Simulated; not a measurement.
# FeAgO2: exchange against the Hubbard U, a fit and a prediction

One exchange coupling of FeAgO2 was computed for several values of U. Fit a simple law to all rows but one, and predict the row left out.

Calculated with an electronic-structure code; PBEsol with U = 4.5 eV on Fe d; plane-wave spin-polarised DFT, collinear, PAW, exchange couplings from one run's states; PAW set soft_1.

In doubt: couplings from runs with rigid moments are approximate, which bears on exchange couplings and what follows from them.

## 1. The starting structure

It takes space group R-3m (No. 166, trigonal). Conventional cell: a = 3.039 Å, b = 3.039 Å, c = 18.590 Å, α = 90.00°, β = 90.00°, γ = 120.00°. Nearest to Fe lie 6 O at 2.04 Å. Nearest to Ag lie 2 O at 2.07 Å. Nearest to O lie 3 Fe at 2.04 Å and 1 Ag at 2.07 Å. Farther neighbours and most contacts between anions are not listed.

## 2. The reference run

File input.yaml:

```yaml
crystal:
  lattice:
    - [1.51955, 0.8773126015, 6.1966666667]
    - [-3.0391, 1.754625203, 12.3933333334]
    - [-1.51955, -0.8773126016, 12.3933333334]
  atoms:
    - { symbol: Fe, position: [0.5, 0.0, 0.5], spin: 3.9 }
    - { symbol: Fe, position: [0.5, 0.5, 0.5], spin: -3.9 }
    - { symbol: Ag, position: [0.0, 0.0, 0.0] }
    - { symbol: Ag, position: [0.0, 0.5, 0.0] }
    - { symbol: O, position: [0.1112, 0.0, 0.1112] }
    - { symbol: O, position: [0.1112, 0.5, 0.1112] }
    - { symbol: O, position: [0.8888, 0.0, 0.8888] }
    - { symbol: O, position: [0.8888, 0.5, 0.8888] }
magnetization:
  spin_polarized: true
kpoints:
  mp_grid: { grid: [10, 5, 10] }
  band_path:
    path:
      - [0.0, 0.0, 0.0]
      - [0.0, -0.5, 0.0]
      - [0.5, 0.5, 1.0]
      - [0.5, 1.0, 1.0]
      - [0.0, 0.0, 0.0]
      - [0.5, 0.5, 0.5]
      - [0.5, 0.0, 0.5]
    npoints: 11
hamiltonian:
  xc: pbesol
  hubbard:
    sites: [{ species: Fe, l: d, u_eff: 4.5, starting_ns: occupation_matrices }]
    projectors: ortho-atomic
  pseudopotentials: { kind: paw, paw: { folder: soft_1 }, xc_functional: pbe }
scf:
  occupations: { method: fermi_dirac, width: 0.05 }
  lower_state_search: "off"
output:
  write_bands: true
  eigenstates:
    nscf_kmesh: { grid: [10, 5, 10] }
    top_band: c94
    exchange_couplings: { magnetic: [{ species: Fe }], moments: rigid }
checkpoint:
  read: ground.run
```

Launch:

```
$ dft run input.yaml --threads 4 --pin off --max-ram 8192MiB --backend cpu --events-out ev --progress --plain --runs-dir out
```

Numbers of over 12 decimals in the logs are rounded to 6 here.

The log of the run:

```text
[...]
k-point 1 ↑: bands = [... 43 lower, 9.6049, 9.8821, 10.9349, 11.4005, 12.7759, 13.1562, 13.3607, 13.7628, ... 11 higher]
  k-point 2 ↑: bands = [... 43 lower, 9.6175, 9.9239, 10.6191, 11.1920, 12.9875, 13.2857, 13.3247, 13.6871, ... 11 higher]
  k-point 155 ↓: bands = [... 43 lower, 10.1863, 10.4972, 10.8540, 11.3452, 13.1396, 13.1966, 13.4025, 13.7617, ... 11 higher]
Occupation matrices written to <dir>
[key lines of the parts left out:]
SCF converged after 19 iterations
Magnetization: -0.0000 μB (47.0000 up, 47.0000 down)
Free energy (F): -26178.342508 eV
Fermi energy:    12.130397 eV
```

Run time: 2.3 min. Hardware: 4 threads of Intel Xeon Platinum 8124M at 3.00GHz (Skylake/Cascade Lake), shared host; peak memory 3.1 GiB; 8.3 min of CPU time.

The state is antiferromagnetic, the couplings are taken by the formula for rigid moments, and E = −Σ J_ij e_i·e_j over ordered pairs of unit vectors. The series follows the Fe–Fe pairs at 3.04 Å that are the strongest in this run. The other runs read the same saved state with another U_eff and converge it again.

## 3. The series

| U (eV) | J (meV) | mean-field temperature (K) | largest moment (μB) | cheapest rotation on the mesh | gap |
| --- | --- | --- | --- | --- | --- |
| 0 | -16.41 | 342 | 3.53 | negative | none |
| 2.25 | -11.81 | 242 | 3.81 | negative | open |
| 3.38 | -9.726 | 206 | 3.87 | negative | open |
| 4.5 | -8.079 | 177 | 3.91 | negative | open |
| 5.62 | ? | ? | ? | ? | ? |
| 6.75 | -5.652 | 130 | 3.98 | negative | open |

The cheapest rotation is the lowest energy of a small turn of the moments; a negative one marks a state that is not the lowest by its couplings. Wanted: J at U = 5.62 eV.

## 4. The fit

As a first guess: antiferromagnetic exchange by virtual hops, direct or through an anion, goes as t²/(U + Δ) in its simplest form, with a hopping t and an offset Δ that U does not change. Then 1/|J| is a straight line in U: 1/|J| = a + b U.

| x = U | y = 1/\|J\| | x − x̄ | y − ȳ | fit |
| --- | --- | --- | --- | --- |
| 0 | 0.06094 | -3.38 | -0.0489 | 0.05175 |
| 2.25 | 0.08467 | -1.13 | -0.0252 | 0.09046 |
| 3.38 | 0.1028 | 0.00400 | -0.00701 | 0.1099 |
| 4.5 | 0.1238 | 1.12 | 0.0140 | 0.1292 |
| 6.75 | 0.1769 | 3.37 | 0.0671 | 0.1679 |

With x̄ = 3.376 and ȳ = 0.1098, least squares gives b = Σ(x − x̄)(y − ȳ)/Σ(x − x̄)² = 0.01720 and a = ȳ − b x̄ = 0.05175. At x = 5.62 the line gives y = 0.1484, so J = -6.74 meV.

## 5. Results

| Quantity | Value |
| --- | --- |
| J predicted by the fit | -6.74 meV |
| J of the withheld run | -6.75 meV |
| mean-field temperature of the withheld run | 152 K |
| largest moment of the withheld run | 3.95 μB |
| its cheapest rotation and gap | negative, open |

**Reading.** The fit predicts -6.74 meV, and the withheld run gave -6.75 meV: a miss of under 1 %. The line holds the rows used within 18 % of J, so the simple law is only rough over this range. No offset Δ is read from this fit. A straight line in J itself holds these rows as well or better (within 13 %), so the series does not single out the hopping form. In 6 of the 6 runs the program gave no Tyablikov temperature (state not lowest). In every row the state is not the lowest by its own couplings, so another order may lie lower. At 0, 2.25 and 3.38 another pair is stronger than the one followed. Where the cheapest rotation is negative the state is not the lowest by its own couplings, or nearly so, and the mean-field temperature can be that of another order; the fit is made on J alone. At constrained moments the reference run gives -2.23 meV for these pairs.

What this leaves open: Couplings at rigid moments can miss size and sign. Temperatures are mean-field values for classical spins, which lie above the model's own transition. Against total energies, these couplings put the other orders at 1.5 meV («antiferro q=(0,0,1/2) +−», self-consistent 2.1), 67 meV («antiferro q=(1/2,1/2,1/2) +−», self-consistent 19) and 79 meV («ferro +», self-consistent 27) a magnetic atom above «antiferro q=(0,1/2,1/2) +−» (free energies at a smearing of 0.05 eV; pairs out to 11.2 Å, the last 1 Å of which moves the sums by up to 0.14 meV; q in fractions of the reciprocal vectors of the smallest cell). The cell is a database entry; whether it is the phase that this substance takes at low temperature was not checked, so the results belong to this structure alone. The program's own search for lower states was off in the run that this rests on.

[Logs and program files are shortened in this print: banners, set-up blocks, solver, clock and traceback lines can be left out without a mark of their own.]

[Logs are printed without paths, hosts, clocks, repeated set-up lines and the standing remarks that a program may print on its own settings, such as how far it seeks lower states.]

[Hosts, paths, dates, database ids (printed as entryN), source tags and the programs' standing remarks are cut or masked in the printed files.]

[Where a cell is said to come from a database of computed structures, the database is the Materials Project.]
